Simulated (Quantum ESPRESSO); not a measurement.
# Angle-resolved view of monolayer P, part 6 of 7

Wanted: the bands by layer, the work function or ionisation potential, and valence spectra of monolayer P.

Quantum ESPRESSO 7.5; DFT, PBE, plane waves, ultrasoft GBRV pseudopotentials, scalar-relativistic.

So far, gap on the k-mesh (eV): step 3 (relaxation) 0.720; step 4 (self-consistent run) 0.720.

**7. Bands by layer (continued)**

Peaks of A(k,E) at the labelled points: for each region the eleven nearest the zero at most, each over 6 % of that point's highest, and the highest may be left out; weight and spread sum the levels within three half widths or 0.3 eV, so near peaks share levels. Peaks of the spectral function, the first 40 of 74 rows:

```
point  weight on  E (eV)  A (1/eV)  weight near the peak  rms spread of levels (eV)
    X      total   -3.12     8.149                     2                          0
    X      total   -2.62     8.083                     2                          0
    X      total   -1.02     7.973                     2                          0
    X      total    2.06     7.968                     2                          0
    X      total    3.42     9.491                     4                      0.085
    X      total    3.58     9.485                     4                      0.085
    X        top   -3.12     1.937                 0.484                          0
    X        top   -2.62     0.557                 0.129                          0
    X        top   -1.02     0.766                 0.192                          0
    X        top    2.06     1.172                 0.294                          0
    X        top    3.58     2.137                 0.674                      0.073
    X     middle   -3.12     3.442                 0.826                          0
    X     middle   -2.62     6.266                 1.569                          0
    X     middle   -1.02     5.964                 1.498                          0
    X     middle    2.06     4.831                 1.213                          0
    X     middle    3.42     6.534                 2.371                      0.082
    X     middle    3.58     4.709                 2.371                      0.082
    Γ      total    -4.7      4.58                     2                      0.096
    Γ      total   -4.52     4.612                     2                      0.096
    Γ      total   -3.52     4.043                     1                          0
    Γ      total   -1.86     6.475                     2                      0.039
    Γ      total       0     4.068                     1                          0
    Γ      total    0.72     4.095                     1                          0
    Γ      total    1.52     4.034                     1                          0
    Γ      total    2.68     4.052                     1                          0
    Γ      total    3.44     4.104                     1                          0
    Γ        top    -4.7     0.506                 0.268                      0.093
    Γ        top   -4.52     0.731                 0.268                      0.093
    Γ        top   -3.52     0.229                 0.055                          0
    Γ        top   -1.88     0.897                 0.263                      0.036
    Γ        top       0      0.95                 0.234                          0
    Γ        top    0.72     1.047                 0.258                          0
    Γ        top    1.52     0.435                 0.106                          0
    Γ        top    2.68     0.432                 0.106                          0
    Γ        top    3.44     0.211                 0.046                          0
    Γ     middle   -4.72     3.215                 1.264                      0.095
    Γ     middle   -4.52     2.583                 1.264                      0.095
    Γ     middle   -3.52     3.275                 0.814                          0
    Γ     middle   -1.84     4.139                 1.263                      0.038
    Γ     middle       0     1.716                  0.42                          0
```

States with weight above 0.08 nearest the zero at X of the zone, within the window kept, -7.4 to 3.6 eV (levels that the program groups as degenerate share a row):

```
E (eV)  weight, total  weight, top  weight, middle
 -3.12           2.00         0.48            0.83
 -2.61           2.00         0.13            1.57
 -1.02           2.00         0.19            1.50
  2.05           2.00         0.29            1.21
  3.42           2.00         0.17            1.47
  3.58           2.00         0.51            0.90
```

States with weight above 0.08 nearest the zero at Γ of the zone, within the window kept, -7.4 to 3.6 eV (levels that the program groups as degenerate share a row):

| E (eV) | weight, total | weight, top | weight, middle |
| --- | --- | --- | --- |
| -4.71 | 1.00 | 0.10 | 0.73 |
| -4.52 | 1.00 | 0.17 | 0.53 |
| -3.52 | 1.00 | 0.06 | 0.81 |
| -1.89 | 1.00 | 0.17 | 0.55 |
| -1.81 | 1.00 | 0.09 | 0.71 |
| 0.00 | 1.00 | 0.23 | 0.42 |
| 0.72 | 1.00 | 0.26 | 0.44 |
| 1.51 | 1.00 | 0.11 | 0.70 |
| 2.67 | 1.00 | 0.11 | 0.69 |
| 3.44 | 1.00 | 0.05 | 0.84 |

States with weight above 0.08 nearest the zero at Y of the zone, within the window kept, -7.4 to 3.6 eV (levels that the program groups as degenerate share a row):

| E (eV) | weight, total | weight, top | weight, middle |
| --- | --- | --- | --- |
| -4.80 | 2.00 | 0.15 | 1.55 |
| -2.74 | 2.00 | 0.22 | 1.38 |
| -2.04 | 2.00 | 0.45 | 0.91 |
| 1.30 | 2.00 | 0.24 | 1.32 |
| 1.92 | 2.00 | 0.24 | 1.32 |
| 3.51 | 2.00 | 0.49 | 0.91 |

States with weight above 0.08 nearest the zero at S of the zone, within the window kept, -7.4 to 3.6 eV (levels that the program groups as degenerate share a row):

```csv
E (eV),"weight, total","weight, top","weight, middle"
-5.03,2.00,0.22,1.36
-4.90,2.00,0.24,1.33
-1.33,2.00,0.49,0.78
2.40,2.00,0.46,0.94
```

**8. Constant-energy maps: self-consistent run**

Analysers record intensity over the zone at fixed energy, so the same weights are taken on a square grid of wave vectors.

Contents of scf.in:

```
&control
  calculation = 'scf'
  prefix = 'pes'
  outdir = './tmp'
  pseudo_dir = './pp'
  tprnfor = .true.
/
&system
  ibrav = 0
  nat = 4
  ntyp = 1
  ecutwfc = 40.0
  ecutrho = 200.0
  occupations = 'smearing'
  nbnd = 18
  smearing = 'fd'
  degauss = 0.00147
/
&electrons
  conv_thr = 4e-09
  mixing_beta = 0.3
  electron_maxstep = 120
  mixing_mode = 'local-TF'
/
ATOMIC_SPECIES
P 30.9738 p_pbe_v1.5.uspp.F.UPF
CELL_PARAMETERS angstrom
 4.416893260 0.000000000 0.000000000
 0.000000000 3.302397440 0.000000000
 0.000000000 0.000000000 17.130768160
ATOMIC_POSITIONS crystal
P 0.418177490 0.000000000 0.562019540
P 0.081822510 0.500000000 0.562019540
P 0.918177490 0.500000000 0.437980460
P 0.581822510 0.000000000 0.437980460
K_POINTS automatic
6 8 1 0 0 0
```

On the command line:

```
$ OMP_NUM_THREADS=1 mpirun -n 8 pw.x -nk 4 -in scf.in > scf.out
```

The log of the run:

```text
[banner, memory and clock lines left out]
Program PWSCF v.7.5 starts

          URL

     Message from routine setup:
     using ibrav=0 with symmetry is DISCOURAGED, use correct ibrav instead

     bravais-lattice index     =            0
     lattice parameter (alat)  =       8.3467  a.u.
     unit-cell volume          =    1686.2411 (a.u.)^3
     number of atoms/cell      =            4
     number of atomic types    =            1
     number of electrons       =        20.00
     number of Kohn-Sham states=           18
     kinetic-energy cutoff     =      40.0000  Ry
     charge density cutoff     =     200.0000  Ry
     scf convergence threshold =      4.0E-09
     mixing beta               =       0.3000
     number of iterations used =            8  local-TF  mixing
     Exchange-correlation=  SLA  PW   PBX  PBC
                           (   1   4   3   4   0   0   0)

     celldm(1)=   8.346719  celldm(2)=   0.000000  celldm(3)=   0.000000
     celldm(4)=   0.000000  celldm(5)=   0.000000  celldm(6)=   0.000000

     crystal axes: (cart. coord. in units of alat)
               a(1) = (   1.000000   0.000000   0.000000 )
               a(2) = (   0.000000   0.747674   0.000000 )
               a(3) = (   0.000000   0.000000   3.878466 )

     reciprocal axes: (cart. coord. in units 2 pi/alat)
               b(1) = (  1.000000  0.000000  0.000000 )
               b(2) = (  0.000000  1.337481  0.000000 )
               b(3) = (  0.000000  0.000000  0.257834 )

     PseudoPot. # 1 for P  read from file:
     ./pp/p_pbe_v1.5.uspp.F.UPF
     Pseudo is Ultrasoft + core correction, Zval =  5.0
     Generated by new atomic code, or converted to UPF format
     Using radial grid of  903 points,  6 beta functions with:
                l(1) =   0
                l(2) =   0
                l(3) =   1
                l(4) =   1
                l(5) =   2
                l(6) =   2
     Q(r) pseudized with  8 coefficients,  rinner =    1.300   1.300   1.300
                                                       1.300   1.300

     atomic species   valence    mass     pseudopotential
     P                 5.00    30.97380     P ( 1.00)

      8 Sym. Ops., with inversion, found ( 4 have fractional translation)

   Cartesian axes

     site n.     atom                  positions (alat units)
         1        P      tau(   1) = (   0.4181775   0.0000000   2.1797734  )
         2        P      tau(   2) = (   0.0818225   0.3738371   2.1797734  )
         3        P      tau(   3) = (   0.9181775   0.3738371   1.6986921  )
         4        P      tau(   4) = (   0.5818225   0.0000000   1.6986921  )

     number of k points=    20  Fermi-Dirac smearing, width (Ry)=  0.0015
                       cart. coord. in units 2pi/alat
        k(    1) = (   0.0000000   0.0000000   0.0000000), wk =   0.0416667
        k(    2) = (   0.0000000   0.1671851   0.0000000), wk =   0.0833333
        k(    3) = (   0.0000000   0.3343702   0.0000000), wk =   0.0833333
        k(    4) = (   0.0000000   0.5015553   0.0000000), wk =   0.0833333
        k(    5) = (   0.0000000  -0.6687404   0.0000000), wk =   0.0416667
        k(    6) = (   0.1666667   0.0000000   0.0000000), wk =   0.0833333
        k(    7) = (   0.1666667   0.1671851   0.0000000), wk =   0.1666667
        k(    8) = (   0.1666667   0.3343702   0.0000000), wk =   0.1666667
        k(    9) = (   0.1666667   0.5015553   0.0000000), wk =   0.1666667
        k(   10) = (   0.1666667  -0.6687404   0.0000000), wk =   0.0833333
        k(   11) = (   0.3333333   0.0000000   0.0000000), wk =   0.0833333
        k(   12) = (   0.3333333   0.1671851   0.0000000), wk =   0.1666667
        k(   13) = (   0.3333333   0.3343702   0.0000000), wk =   0.1666667
        k(   14) = (   0.3333333   0.5015553   0.0000000), wk =   0.1666667
        k(   15) = (   0.3333333  -0.6687404   0.0000000), wk =   0.0833333
        k(   16) = (  -0.5000000   0.0000000   0.0000000), wk =   0.0416667
        k(   17) = (  -0.5000000   0.1671851   0.0000000), wk =   0.0833333
        k(   18) = (  -0.5000000   0.3343702   0.0000000), wk =   0.0833333
        k(   19) = (  -0.5000000   0.5015553   0.0000000), wk =   0.0833333
        k(   20) = (  -0.5000000  -0.6687404   0.0000000), wk =   0.0416667

     Dense  grid:    80521 G-vectors     FFT dimensions: (  40,  30, 150)

     Smooth grid:    57611 G-vectors     FFT dimensions: (  36,  30, 135)

     Initial potential from superposition of free atoms

     starting charge      19.9994, renormalised to      20.0000

     negative rho (up, down):  9.638E-05 0.000E+00
     Starting wfcs are   16 randomized atomic wfcs +    2 random wfcs

     per-process dynamical memory:    34.6 Mb

     Self-consistent Calculation

     iteration #  1     ecut=    40.00 Ry     beta= 0.30
     Davidson diagonalization with overlap
     ethr =  1.00E-02,  avg # of iterations =  5.2

     Threshold (ethr) on eigenvalues was too large:
     Diagonalizing with lowered threshold

     Davidson diagonalization with overlap
     ethr =  3.14E-04,  avg # of iterations =  3.2

     negative rho (up, down):  1.963E-06 0.000E+00

     total energy              =     -62.07127128 Ry
     estimated scf accuracy    <       0.06410011 Ry

     iteration #  2     ecut=    40.00 Ry     beta= 0.30
     Davidson diagonalization with overlap
     ethr =  3.21E-04,  avg # of iterations =  1.0

     total energy              =     -62.06163370 Ry
     estimated scf accuracy    <       0.04090268 Ry

     iteration #  3     ecut=    40.00 Ry     beta= 0.30
     Davidson diagonalization with overlap
     ethr =  2.05E-04,  avg # of iterations =  3.4

     total energy              =     -62.06325298 Ry
     estimated scf accuracy    <       0.00205157 Ry

     iteration #  4     ecut=    40.00 Ry     beta= 0.30
     Davidson diagonalization with overlap
     ethr =  1.03E-05,  avg # of iterations =  5.5

     total energy              =     -62.06294284 Ry
     estimated scf accuracy    <       0.00131061 Ry

     iteration #  5     ecut=    40.00 Ry     beta= 0.30
     Davidson diagonalization with overlap
     ethr =  6.55E-06,  avg # of iterations =  4.9

     total energy              =     -62.06300536 Ry
     estimated scf accuracy    <       0.00038890 Ry

     iteration #  6     ecut=    40.00 Ry     beta= 0.30
     Davidson diagonalization with overlap
     ethr =  1.94E-06,  avg # of iterations =  5.0

     negative rho (up, down):  2.023E-04 0.000E+00

     total energy              =     -62.06302858 Ry
     estimated scf accuracy    <       0.00026100 Ry

     iteration #  7     ecut=    40.00 Ry     beta= 0.30
     Davidson diagonalization with overlap
     ethr =  1.30E-06,  avg # of iterations =  5.2

     negative rho (up, down):  3.059E-04 0.000E+00

     total energy              =     -62.06309406 Ry
     estimated scf accuracy    <       0.00006796 Ry

     iteration #  8     ecut=    40.00 Ry     beta= 0.30
     Davidson diagonalization with overlap
     ethr =  3.40E-07,  avg # of iterations =  4.7

     negative rho (up, down):  7.329E-04 0.000E+00

     total energy              =     -62.06320638 Ry
     estimated scf accuracy    <       0.00002805 Ry

     iteration #  9     ecut=    40.00 Ry     beta= 0.30
     Davidson diagonalization with overlap
     ethr =  1.40E-07,  avg # of iterations =  5.6

     negative rho (up, down):  3.084E-04 0.000E+00

     total energy              =     -62.06321347 Ry
     estimated scf accuracy    <       0.00000205 Ry

     iteration # 10     ecut=    40.00 Ry     beta= 0.30
     Davidson diagonalization with overlap
     ethr =  1.03E-08,  avg # of iterations =  6.2

     negative rho (up, down):  2.535E-04 0.000E+00

     total energy              =     -62.06321549 Ry
     estimated scf accuracy    <       0.00000035 Ry

     iteration # 11     ecut=    40.00 Ry     beta= 0.30
     Davidson diagonalization with overlap
     ethr =  1.75E-09,  avg # of iterations =  2.4

     negative rho (up, down):  2.594E-04 0.000E+00

     total energy              =     -62.06321558 Ry
     estimated scf accuracy    <       0.00000003 Ry

     iteration # 12     ecut=    40.00 Ry     beta= 0.30
     Davidson diagonalization with overlap
     ethr =  1.36E-10,  avg # of iterations =  4.9

     negative rho (up, down):  2.625E-04 0.000E+00

     total energy              =     -62.06321560 Ry
     estimated scf accuracy    <          5.0E-09 Ry

     iteration # 13     ecut=    40.00 Ry     beta= 0.30
     Davidson diagonalization with overlap
     ethr =  2.52E-11,  avg # of iterations =  3.0

     negative rho (up, down):  2.646E-04 0.000E+00

     End of self-consistent calculation

          k = 0.0000 0.0000 0.0000 (  7229 PWs)   bands (ev):

   -16.4404 -13.8025 -10.2684  -7.0504  -5.9606  -5.7679  -4.7710  -3.1373
    -3.0601  -1.2475  -0.5274   0.2651   1.4263   2.1964   3.0511   3.1254
     4.1416   4.7863

          k = 0.0000 0.1672 0.0000 (  7223 PWs)   bands (ev):

   -16.2541 -13.6086 -10.3979  -6.9051  -6.0372  -5.7944  -5.6152  -3.8523
    -3.0487  -1.3095  -0.3483   1.2723   1.6638   2.6306   3.2623   3.3082
     3.9953   4.3623

          k = 0.0000 0.3344 0.0000 (  7213 PWs)   bands (ev):

   -15.7009 -13.0297 -11.0163  -7.3600  -6.5151  -6.5061  -5.3159  -4.1990
    -2.9525  -1.7354   0.0027   0.1758   1.9909   2.3696   3.3580   3.8815
     3.9975   4.4027

          k = 0.0000 0.5016 0.0000 (  7208 PWs)   bands (ev):

   -14.8010 -12.2331 -12.0750  -9.1435  -6.4993  -6.0416  -4.6150  -3.9377
    -3.2684  -2.5444  -0.1880   0.5065   0.7023   1.2642   1.9776   3.5262
     4.8594   5.0305

          k = 0.0000-0.6687 0.0000 (  7172 PWs)   bands (ev):

   -13.6032 -13.6032 -10.7641 -10.7641  -6.0517  -6.0517  -3.9889  -3.9889
    -3.2928  -3.2928   0.0507   0.0507   0.6717   0.6717   2.2639   2.2639
     5.4983   5.4983

          k = 0.1667 0.0000 0.0000 (  7235 PWs)   bands (ev):

   -16.2888 -13.9615 -10.4400  -7.6983  -5.6340  -5.2876  -4.6522  -3.1418
    -2.3887  -2.1268   0.2162   0.4040   1.1340   2.0017   3.2633   3.5142
     4.1085   4.1512

          k = 0.1667 0.1672 0.0000 (  7234 PWs)   bands (ev):

   -16.1036 -13.7746 -10.4901  -7.6214  -5.9707  -5.6951  -4.7075  -4.1381
    -2.4324  -2.0846   0.3015   1.1852   1.7688   2.5529   3.1033   3.4687
     3.6268   4.3230

          k = 0.1667 0.3344 0.0000 (  7204 PWs)   bands (ev):

   -15.5546 -13.2299 -10.8919  -7.8557  -6.9526  -6.2791  -4.5962  -4.4232
    -2.8919  -2.1420   0.5491   0.5505   1.4356   2.7632   3.6758   3.9939
     4.1854   4.5451

          k = 0.1667 0.5016 0.0000 (  7196 PWs)   bands (ev):

[...]
4.5367   5.0583

          k = 0.1667-0.6687 0.0000 (  7196 PWs)   bands (ev):

[...]
5.0530   5.0530

          k = 0.3333 0.0000 0.0000 (  7209 PWs)   bands (ev):

[...]
3.8880   4.4023

          k = 0.3333 0.1672 0.0000 (  7192 PWs)   bands (ev):

[...]
4.0971   4.4080

          k = 0.3333 0.3344 0.0000 (  7194 PWs)   bands (ev):

[...]
4.7066   4.9808

          k = 0.3333 0.5016 0.0000 (  7204 PWs)   bands (ev):

[...]
5.4292   5.4493

          k = 0.3333-0.6687 0.0000 (  7202 PWs)   bands (ev):

[...]
4.8519   4.8519

          k =-0.5000 0.0000 0.0000 (  7180 PWs)   bands (ev):

[...]
4.8387   4.8387

          k =-0.5000 0.1672 0.0000 (  7192 PWs)   bands (ev):

   -15.0160 -15.0160  -9.7719  -9.7719  -5.1880  -5.1880  -4.2695  -4.2695
    -2.1364  -2.1364   1.4365   1.4365   2.0856   2.0856   2.8450   2.8450
     5.0584   5.0584

          k =-0.5000 0.3344 0.0000 (  7156 PWs)   bands (ev):

   -14.4978 -14.4978  -9.7365  -9.7365  -6.7799  -6.7799  -4.1860  -4.1860
    -2.7477  -2.7477   1.6243   1.6243   2.3861   2.3861   4.2987   4.2987
     5.0879   5.0879

          k =-0.5000 0.5016 0.0000 (  7196 PWs)   bands (ev):

   -13.7225 -13.7225 -10.4204 -10.4204  -7.0577  -7.0577  -5.0023  -5.0023
    -2.7971  -2.7971   1.5491   1.5491   2.5043   2.5043   4.3994   4.3994
     5.5684   5.5684

          k =-0.5000-0.6687 0.0000 (  7212 PWs)   bands (ev):

   -13.1686 -13.1686 -11.1027 -11.1027  -6.2780  -6.2780  -6.1515  -6.1515
    -2.5825  -2.5825   1.1489   1.1489   3.0647   3.0647   4.4573   4.4573
     4.8501   4.8501

     the Fermi energy is    -0.8869 ev

!    total energy              =     -62.06321563 Ry
     estimated scf accuracy    <          1.9E-10 Ry
     smearing contrib. (-TS)   =      -0.00000000 Ry
     internal energy E=F+TS    =     -62.06321563 Ry

     The total energy is F=E-TS. E is the sum of the following terms:
     one-electron contribution =    -286.90314991 Ry
     hartree contribution      =     147.17612044 Ry
     xc contribution           =     -23.62265132 Ry
     ewald contribution        =     101.28646516 Ry

     convergence has been achieved in  13 iterations

     negative rho (up, down):  2.646E-04 0.000E+00

     Forces acting on atoms (cartesian axes, Ry/au):

     atom    1 type  1   force =    -0.00012978   -0.00000000    0.00246205
     atom    2 type  1   force =     0.00012978    0.00000000    0.00246205
     atom    3 type  1   force =    -0.00012978    0.00000000   -0.00246205
     atom    4 type  1   force =     0.00012978    0.00000000   -0.00246205

     Total force =     0.004931     Total SCF correction =     0.000026

     XML data file, charge density, pseudopotentials, collected wavefunctions

                                        0.00s GPU  (     363 calls)
```

Wall time 12 s (8 MPI ranks of Arm Neoverse V2, shared host).

(Continued in part 7 of 7.)

[Logs are printed without paths, hosts, clocks, repeated set-up lines and the standing remarks that a program may print on its own settings, such as how far it seeks lower states.]

[Hosts, paths, dates, database ids (printed as entryN), source tags and the programs' standing remarks are cut or masked in the printed files.]

[Maps of the electrostatic potential energy from the unnamed code leave out the sawtooth potential of an applied field or a dipole correction, so their vacuum need not be flat; work functions include it.]
